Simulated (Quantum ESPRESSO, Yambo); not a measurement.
AgBr (Bromargyrite), treated twice.

It takes space group Fm-3m (No. 225, cubic). The conventional cell has a = 5.775 Å, b = 5.775 Å, c = 5.775 Å, α = 90.00°, β = 90.00°, γ = 90.00°. Ag has 6 Br at 2.89 Å nearest. Nearest to Br lie 6 Ag at 2.89 Å. Farther neighbours and most contacts between anions are not listed.

```xyz
2
Lattice="0.0000 2.8873 2.8873 2.8872 0.0000 2.8872 2.8872 2.8873 0.0000" Properties=species:S:1:pos:R:3 pbc="T T T"
Ag    0.0000    0.0000    0.0000
Br    2.8872    2.8873    2.8873
```

The cell and positions come from the Crystallography Open Database and are kept as given unless a step says otherwise.

The first (Yambo, G0W0 on PBE, norm-conserving files, 4×4×4 mesh, 249 bands, screening to 231.3 eV, Godby-Needs plasmon pole) moved the gap on the mesh from 0.68 eV to 2.10 eV.

**Question.** What gap does the second give (Yambo, one-shot COHSEX on PBE, norm-conserving files, 4×4×4 mesh, 249 bands, screening to 231.3 eV, static)?

2.80 eV, that is +0.69 eV from the first. The static limit lacks the factor Z and usually overshoots.

In the one-shot COHSEX run levels were corrected at 2 k points alone, so a gap called «on the mesh» is the least over those, and an edge elsewhere would be missed.

The 4×4×4 mesh is coarse for this cell, which bears on the long-range parts of exchange and screening.

Measured cost of this study's runs, whether or not they are used above (PBE, AgBr, 2 atoms, cutoff 76 Ry), all on 4 MPI ranks of Intel Xeon 6975P-C (Granite Rapids), shared host:

| program | run | k-mesh | bands | wall time |
| --- | --- | --- | --- | --- |
| Quantum ESPRESSO's pw.x | SCF | 6×6×6 | – | 7.9 s |
| Quantum ESPRESSO's pw.x | states at fixed density | 4×4×4 | 585 | 76 s |

Each time is that of one step. Some steps read the files of earlier runs, which need not all be listed here.

[Paths, hosts, dates, memory and timing lines, banners, echoed tables and standing remarks are left out of the program output.]

[Logs are printed without paths, hosts, clocks, repeated set-up lines and the standing remarks that a program may print on its own settings, such as how far it seeks lower states.]

[Runs of the session that timed out or met a known fault of the program may be left out.]

[Hosts, paths, dates, database ids (printed as entryN), source tags and the programs' standing remarks are cut or masked in the printed files.]

[This study's Quantum ESPRESSO runs used version 7.5.]
